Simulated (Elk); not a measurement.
# E(M) of TiAu

Wanted: E(M) for TiAu, to see how near it is to a magnetic instability.

Calculated with Elk 11.2.3 (patched build); PBE; all-electron APW+lo, Dirac cores, scalar-relativistic bands.

### 1. The structure

Symmetry: Pm-3m, No. 221, cubic system. Conventional cell: a = 3.254 Å, b = 3.254 Å, c = 3.254 Å, α = 90.00°, β = 90.00°, γ = 90.00°. Nearest to Ti lie 8 Au at 2.82 Å. Nearest to Au lie 8 Ti at 2.82 Å. Farther neighbours are not listed.

Structure file:

```cif
data_structure
_symmetry_space_group_name_H-M 'P 1'
_symmetry_Int_Tables_number 1
_cell_length_a 3.2540
_cell_length_b 3.2540
_cell_length_c 3.2540
_cell_angle_alpha 90.000
_cell_angle_beta 90.000
_cell_angle_gamma 90.000
_cell_volume 34.46
loop_
_atom_site_label
_atom_site_type_symbol
_atom_site_fract_x
_atom_site_fract_y
_atom_site_fract_z
_atom_site_occupancy
Ti1 Ti 0.50000 0.50000 0.50000 1
Au2 Au 0.00000 0.00000 0.00000 1
```

### 2. The free run

The free run shows where the moment settles by itself and gives the state from which the held runs start.

Moments are seeded by fields in the spheres (the last three columns under atoms), set against the wanted direction and reduced each loop.

elk.in reads:

```
tasks
  0

xctype
  20

rgkmax
  7.0

nempty
  12

swidth
  0.005

reducebf
  0.5

epsengy
  1e-05

maxscl
  120

lmaxi
  3

spinpol
  .true.

sppath
  './'

avec
  6.14916880953 0.00000000000 0.00000000000
  0.00000000000 6.14916880953 0.00000000000
  0.00000000000 0.00000000000 6.14916880953

atoms
  2
  'Ti.in'
  1
  0.5000000000 0.5000000000 0.5000000000   0.000000 0.000000 -0.075000
  'Au.in'
  1
  0.0000000000 0.0000000000 0.0000000000   0.000000 0.000000 0.000000

ngridk
  8 8 8
```

Launch:

```
$ OMP_NUM_THREADS=2 elk
```

Numbers of over 12 decimals in the logs are rounded to 6 here.

The program printed:

```text
┌─────────────────────────┐
│ Elk code version 11.2.3 │
└─────────────────────────┘

All units are atomic (Hartree, Bohr, etc.)

┌─────────────────────────────────────────────────┐
│ Ground-state run starting from atomic densities │
└─────────────────────────────────────────────────┘

Lattice vectors :
   6.149168810       0.000000000       0.000000000
   0.000000000       6.149168810       0.000000000
   0.000000000       0.000000000       6.149168810

Reciprocal lattice vectors :
   1.021794246       0.000000000       0.000000000
   0.000000000       1.021794246       0.000000000
   0.000000000       0.000000000       1.021794246

Unit cell volume      :    232.5140746
Brillouin zone volume :    1.066818057

Muffin-tin inner radius fraction :   0.1000000000E-01

Nuclei treated as point charges

Species : 1 (Ti)
 parameters loaded from : Ti.in
 name : titanium
 nuclear charge    :   -22.00000000
 electronic charge :    22.00000000
 atomic mass :    87256.20317
 muffin-tin radius :    2.400000000
 number of radial points in muffin-tin :    993
 inner part over the whole radius :   0.9985722337E-02
 number on inner part of muffin-tin    :    699
 approximate nuclear radius :   0.6805665174E-04
 number of mesh points to nuclear radius :    325
 atomic positions (lattice), magnetic fields (Cartesian) :
  1 :   0.00000000  0.00000000  0.00000000    0.00000000  0.00000000 -0.07500000

Species : 2 (Au)
 parameters loaded from : Au.in
 name : gold
 nuclear charge    :   -79.00000000
 electronic charge :    79.00000000
 atomic mass :    359048.0562
 muffin-tin radius :    2.800000000
 number of radial points in muffin-tin :   1393
 inner part over the whole radius :   0.9928931119E-02
 number on inner part of muffin-tin    :   1000
 approximate nuclear radius :   0.1033733540E-03
 number of mesh points to nuclear radius :    523
 atomic positions (lattice), magnetic fields (Cartesian) :
  1 :   0.50000000  0.50000000  0.50000000    0.00000000  0.00000000  0.00000000

Total number of atoms per unit cell :    2
Total muffin-tin volume :    149.8581584
 ratio of muffin-tin to unit cell volume :   0.6445122025

Spin treatment :
 spin-polarised
 global magnetic field (Cartesian) :    0.000000000       0.000000000       0.000000000
 collinear magnetisation in z-direction

Number of Bravais lattice symmetries :   48
Number of crystal symmetries         :   48
Crystal has inversion symmetry
Real symmetric eigensolver will be used

k-point grid :      8     8     8
k-point offset :    0.000000000       0.000000000       0.000000000
k-point set is reduced with full crystal symmetry group
Total number of k-points :       35

Muffin-tin radius times maximum |G+k| :    7.000000000
 using average radius
Maximum |G+k| for APW functions       :    2.692307692
Maximum (1/2)|G+k|²                   :    3.624260355
Maximum |G| for potential and density :    12.00000000
Constant for pseudocharge density :    8
 order of it for each species :   15  15
 order of it for pair densities of each species (exact exchange by exxq0 0: 15) :    8  11
Radial integration step length :    1

G-vector grid sizes :     24    24    24
Number of G-vectors :     6763

Maximum angular momentum used for
 APW functions            :    8
 outer part of muffin-tin :    6
 inner part of muffin-tin :    3

Total nuclear charge    :   -101.0000000
Total core charge       :    58.00000000
Total valence charge    :    43.00000000
Total excess charge     :    0.000000000
Total electronic charge :    101.0000000

Effective Wigner radius, rₛ :   0.8191179089

Number of empty states         :     24
Total number of valence states :     92
Total number of core states    :     58

Third-order local-orbitals added for an l without core states : T
Total number of local-orbitals :     56

Exchange-correlation functional :     20     0     0
 Perdew-Burke-Ernzerhof, Phys. Rev. Lett. 77, 3865 (1996)
 gradient requirement :    1
 generalised gradient approximation (GGA)

Smearing type :    3
 Fermi-Dirac
Smearing width :   0.5000000000E-02
Effective electronic temperature (K) :    1578.875124

Mixing type :    3
 Broyden mixing, J. Phys. A: Math. Gen. 17, L317 (1984)

Kohn-Sham potential initialised from atomic data

┌──────────────────────────────┐
│ Self-consistent loop started │
└──────────────────────────────┘

┌─────────────────┐
│ Loop number : 1 │
└─────────────────┘

Energies :
 Fermi                       :     0.181728
 sum of occupied eigenvalues :     -12220.863739529
 electron kinetic            :      22737.481456980
 core electron kinetic       :      21797.193267489
 Coulomb                     :     -42232.193189071
 Coulomb potential           :     -34456.173154793
 nuclear-nuclear             :     -1778.1553618257
 electron-nuclear            :     -46494.155447063
 Hartree                     :      6040.1176198171
 Madelung                    :     -25004.106611675
 xc potential                :     -502.13072113548
 xc effective B-field        :    -0.26980800928274E-01
 external B-field            :      0.000000
 exchange                    :     -401.19063362706
 correlation                 :     -5.820275
 electron entropic           :    -0.69625720916400E-02
 total energy                :     -19901.729603471
 (external B-field energy excluded from total)

Density of states at Fermi energy :    88.30778454
 (states/Hartree/unit cell)

Estimated indirect band gap :   0.1200019274E-03
 from k-point 29 to k-point 8
Estimated direct band gap   :   0.2026403547E-02
 at k-point 20

Charges :
 core                        :    58.00000000
 valence                     :    43.00000000
 interstitial                :    2.527321512
 muffin-tins (core leakage)
  species : 1 (Ti)
   atom 1                    :    20.63692045     ( -0.2204173359E-06)
  species : 2 (Au)
   atom 1                    :    77.83575804     (  0.1134624552E-03)
 total in muffin-tins        :    98.47267849
 total calculated charge     :    100.9997831
 total charge                :    101.0000000
 error                       :   0.2169066436E-03

Moments :
 interstitial                :   0.1858554475
 muffin-tins
  species : 1 (Ti)
   atom 1                    :    1.157650843
  species : 2 (Au)
   atom 1                    :   0.1389130301
 total in muffin-tins        :    1.296563874
 total moment                :    1.482419321

┌─────────────────┐
│ Loop number : 2 │
└─────────────────┘

Energies :
 Fermi                       :     0.183012
 sum of occupied eigenvalues :     -12221.125866569
 electron kinetic            :      22730.901113681
 core electron kinetic       :      21792.189623232
 Coulomb                     :     -42232.772534236
 Coulomb potential           :     -34455.009652749
 nuclear-nuclear             :     -1778.1553618257
 electron-nuclear            :     -46496.491340632
 Hartree                     :      6041.8741682222
 Madelung                    :     -25005.267707861
 xc potential                :     -496.98243184717
 xc effective B-field        :    -0.26094147490563E-01
 external B-field            :      0.000000
 exchange                    :     -401.21615984346
 correlation                 :     -5.820610
 electron entropic           :    -0.68732333304247E-02
 total energy                :     -19908.915064040
 (external B-field energy excluded from total)

Density of states at Fermi energy :    87.10927804
 (states/Hartree/unit cell)

Estimated indirect band gap :   0.2541763745E-03
 from k-point 6 to k-point 20
Estimated direct band gap   :   0.1434451483E-02
 at k-point 20

Charges :
 core                        :    58.00000000
 valence                     :    43.00000000
 interstitial                :    2.518073621
 muffin-tins (core leakage)
  species : 1 (Ti)
   atom 1                    :    20.59940467     ( -0.2204169487E-06)
  species : 2 (Au)
   atom 1                    :    77.88252171     (  0.1128777786E-03)
 total in muffin-tins        :    98.48192638
 total calculated charge     :    100.9997886
 total charge                :    101.0000000
 error                       :   0.2114008785E-03

Moments :
 interstitial                :   0.1853449738
 muffin-tins
  species : 1 (Ti)
   atom 1                    :    1.135401126
  species : 2 (Au)
   atom 1                    :   0.1327123073
 total in muffin-tins        :    1.268113433
 total moment                :    1.453458407

RMS change in Kohn-Sham potential (target) :    4.690514336     (  0.1000000000E-05)
Absolute change in total energy (target)   :    7.185460569     (  0.1000000000E-04)

[... loops 3 to 22 left out ...]

┌──────────────────┐
│ Loop number : 23 │
└──────────────────┘

Energies :
 Fermi                       :     0.306663
 sum of occupied eigenvalues :     -12217.076917536
 electron kinetic            :      22749.900837348
 core electron kinetic       :      21797.449996828
 Coulomb                     :     -42243.954362454
 Coulomb potential           :     -34433.964567037
 nuclear-nuclear             :     -1778.1553618257
 electron-nuclear            :     -46540.250441723
 Hartree                     :      6074.4514410944
 Madelung                    :     -25026.972078936
 xc potential                :     -533.00645484996
 xc effective B-field        :    -0.67326981679645E-02
 external B-field            :      0.000000
 exchange                    :     -401.86668356672
 correlation                 :     -5.825862
 electron entropic           :    -0.62980377112104E-02
 total energy                :     -19901.752368776
 (external B-field energy excluded from total)

Density of states at Fermi energy :    77.13874698
 (states/Hartree/unit cell)

Estimated indirect band gap :   0.1183286761E-02
 from k-point 22 to k-point 20
Estimated direct band gap   :   0.2204492411E-02
 at k-point 22

Charges :
 core                        :    58.00000000
 valence                     :    43.00000000
 interstitial                :    2.244152879
 muffin-tins (core leakage)
  species : 1 (Ti)
   atom 1                    :    20.22857604     ( -0.2204315059E-06)
  species : 2 (Au)
   atom 1                    :    78.52727108     (  0.9823618269E-04)
 total in muffin-tins        :    98.75584712
 total calculated charge     :    100.9998166
 total charge                :    101.0000000
 error                       :   0.1833612531E-03

Moments :
 interstitial                :   0.1208819772
 muffin-tins
  species : 1 (Ti)
   atom 1                    :   0.4850945224
  species : 2 (Au)
   atom 1                    :   0.6293677141E-01
 total in muffin-tins        :   0.5480312938
 total moment                :   0.6689132710

RMS change in Kohn-Sham potential (target) :   0.7304984156E-07 (  0.1000000000E-05)
Absolute change in total energy (target)   :   0.2199016308E-05 (  0.1000000000E-04)

Convergence targets achieved

┌──────────────────┐
│ Loop number : 24 │
└──────────────────┘

Energies :
 Fermi                       :     0.306663
 sum of occupied eigenvalues :     -12217.076910390
 electron kinetic            :      22749.900842649
 core electron kinetic       :      21797.449999819
 Coulomb                     :     -42243.954363385
 Coulomb potential           :     -34433.964560518
 nuclear-nuclear             :     -1778.1553618257
 electron-nuclear            :     -46540.250451747
 Hartree                     :      6074.4514501885
 Madelung                    :     -25026.972083126
 xc potential                :     -533.00645900345
 xc effective B-field        :    -0.67334247252816E-02
 external B-field            :      0.000000
 exchange                    :     -401.86668428523
 correlation                 :     -5.825862
 electron entropic           :    -0.62979560803104E-02
 total energy                :     -19901.752364965
 (external B-field energy excluded from total)

Density of states at Fermi energy :    77.13752065
 (states/Hartree/unit cell)

Estimated indirect band gap :   0.1183360924E-02
 from k-point 22 to k-point 20
Estimated direct band gap   :   0.2204623343E-02
 at k-point 22

Charges :
 core                        :    58.00000000
 valence                     :    43.00000000
 interstitial                :    2.244152383
 muffin-tins (core leakage)
  species : 1 (Ti)
   atom 1                    :    20.22857621     ( -0.2204310103E-06)
  species : 2 (Au)
   atom 1                    :    78.52727141     (  0.9823619310E-04)
 total in muffin-tins        :    98.75584762
 total calculated charge     :    100.9998166
 total charge                :    101.0000000
 error                       :   0.1833614541E-03

Moments :
 interstitial                :   0.1208893605
 muffin-tins
  species : 1 (Ti)
   atom 1                    :   0.4851231079
  species : 2 (Au)
   atom 1                    :   0.6293970978E-01
 total in muffin-tins        :   0.5480628177
 total moment                :   0.6689521782

┌──────────────────────────────┐
│ Self-consistent loop stopped │
└──────────────────────────────┘

Wrote STATE.OUT
```

Wall time 2.5 min (2 threads of Arm Neoverse V2, shared host); peak memory 0.26 GiB; 4.7 min of CPU time.

Read from the output:

```
density of states at the Fermi level : 2.835 states/eV/cell
moment between the spheres           : 0.1209 μB
magnetization                        : 0.6690 μB
final state                          : ferromagnetic
largest moment                       : 0.4851 μB
```

After 24 cycles the largest moment stands at 0.485 μB.

### 3. Moment fixed at 0.634 μB

Holding the total moment away from its free value maps the energy around and beyond the minimum.

A uniform field is adjusted until the total moment meets the target; the run goes on from the state before.

Changes to elk.in since step 2:

```diff
@@ -1,3 +1,3 @@
 tasks
-  0
+  1
 
@@ -30,2 +30,11 @@
 
+fsmtype
+  1
+
+momfix
+  0.000000 0.000000 0.634000
+
+taufsm
+  0.02
+
 sppath
@@ -42,3 +51,3 @@
   1
-  0.5000000000 0.5000000000 0.5000000000   0.000000 0.000000 -0.075000
+  0.5000000000 0.5000000000 0.5000000000   0.000000 0.000000 -0.000075
   'Au.in'
```

Launch:

```
$ OMP_NUM_THREADS=2 elk
```

The program printed:

```text
┌─────────────────────────┐
│ Elk code version 11.2.3 │
└─────────────────────────┘

All units are atomic (Hartree, Bohr, etc.)

┌──────────────────────────────────────────┐
│ Ground-state run resuming from STATE.OUT │
└──────────────────────────────────────────┘

Lattice vectors :
   6.149168810       0.000000000       0.000000000
   0.000000000       6.149168810       0.000000000
   0.000000000       0.000000000       6.149168810

Species : 1 (Ti)
 muffin-tin radius :    2.400000000
 atomic positions (lattice), magnetic fields (Cartesian) :
  1 :   0.00000000  0.00000000  0.00000000    0.00000000  0.00000000  0.00000000

Species : 2 (Au)
 muffin-tin radius :    2.800000000
 atomic positions (lattice), magnetic fields (Cartesian) :
  1 :   0.50000000  0.50000000  0.50000000    0.00000000  0.00000000  0.00000000

Total number of atoms per unit cell :    2
Total muffin-tin volume :    149.8581584
 ratio of muffin-tin to unit cell volume :   0.6445122025

Spin treatment :
 spin-polarised
 global magnetic field (Cartesian) :    0.000000000       0.000000000       0.000000000
 collinear magnetisation in z-direction
 fixed spin moment (FSM) calculation, type :    1
  fixing total moment to (Cartesian) :
     0.000000000       0.000000000      0.6340000000

Number of Bravais lattice symmetries :   48
Number of crystal symmetries         :   48
Crystal has inversion symmetry
Real symmetric eigensolver will be used

k-point grid :      8     8     8
k-point offset :    0.000000000       0.000000000       0.000000000
k-point set is reduced with full crystal symmetry group
Total number of k-points :       35

Muffin-tin radius times maximum |G+k| :    7.000000000
 using average radius
Maximum |G+k| for APW functions       :    2.692307692
Maximum (1/2)|G+k|²                   :    3.624260355
Maximum |G| for potential and density :    12.00000000
Constant for pseudocharge density :    8
 order of it for each species :   15  15
 order of it for pair densities of each species (exact exchange by exxq0 0: 15) :    8  11
Radial integration step length :    1

G-vector grid sizes :     24    24    24
Number of G-vectors :     6763

Maximum angular momentum used for
 APW functions            :    8
 outer part of muffin-tin :    6

Number of empty states         :     24
Total number of valence states :     92
Total number of core states    :     58

Third-order local-orbitals added for an l without core states : T
Total number of local-orbitals :     56

Exchange-correlation functional :     20     0     0
 Perdew-Burke-Ernzerhof, Phys. Rev. Lett. 77, 3865 (1996)
 gradient requirement :    1
 generalised gradient approximation (GGA)

Smearing type :    3
 Fermi-Dirac
Smearing width :   0.5000000000E-02
Effective electronic temperature (K) :    1578.875124

Mixing type :    1
 Adaptive linear mixing

Potential read in from STATE.OUT

┌──────────────────────────────┐
│ Self-consistent loop started │
└──────────────────────────────┘

[... earlier loops left out ...]

┌──────────────────┐
│ Loop number : 16 │
└──────────────────┘

Energies :
 Fermi                       :     0.306714
 sum of occupied eigenvalues :     -12217.082635780
 electron kinetic            :      22749.899533144
 core electron kinetic       :      21797.450141774
 Coulomb                     :     -42243.953595533
 Coulomb potential           :     -34433.969849803
 nuclear-nuclear             :     -1778.1553618257
 electron-nuclear            :     -46540.242345071
 Hartree                     :      6074.4441113644
 Madelung                    :     -25026.968670631
 xc potential                :     -533.00628961722
 xc effective B-field        :    -0.60815444345087E-02
 external B-field            :      0.000000
 exchange                    :     -401.86599247843
 correlation                 :     -5.825928
 electron entropic           :    -0.63769359369498E-02
 total energy                :     -19901.752359807
 (external B-field energy excluded from total)

Density of states at Fermi energy :    78.32556220
 (states/Hartree/unit cell)

Estimated indirect band gap :   0.6723700551E-03
 from k-point 22 to k-point 10
Estimated direct band gap   :   0.1959140183E-02
 at k-point 22

Charges :
 core                        :    58.00000000
 valence                     :    43.00000000
 interstitial                :    2.244567680
 muffin-tins (core leakage)
  species : 1 (Ti)
   atom 1                    :    20.22827726     ( -0.2204303158E-06)
  species : 2 (Au)
   atom 1                    :    78.52715506     (  0.9822856504E-04)
 total in muffin-tins        :    98.75543232
 total calculated charge     :    100.9998172
 total charge                :    101.0000000
 error                       :   0.1828158608E-03

Moments :
 interstitial                :   0.1144288620
 muffin-tins
  species : 1 (Ti)
   atom 1                    :   0.4601382428
  species : 2 (Au)
   atom 1                    :   0.5943737823E-01
 total in muffin-tins        :   0.5195756210
 total moment                :   0.6340044830

FSM global effective field   :   0.8193143411E-04

┌──────────────────────────────┐
│ Self-consistent loop stopped │
└──────────────────────────────┘

Wrote STATE.OUT
```

It took 97 s on 2 threads; peak memory 0.24 GiB; 3.1 min of CPU time.

Read from the output:

```yaml
magnetization: 0.6340 μB
```

Its energy is that of the free run within the threshold.

(Continued in part 2 of 2.)

[Logs and program files are shortened in this print: banners, set-up blocks, solver, clock and traceback lines can be left out without a mark of their own.]

[Logs are printed without paths, hosts, clocks, repeated set-up lines and the standing remarks that a program may print on its own settings, such as how far it seeks lower states.]

[Hosts, paths, dates, database ids (printed as entryN), source tags and the programs' standing remarks are cut or masked in the printed files.]

[Where a cell is said to come from a database of computed structures, the database is the Materials Project.]
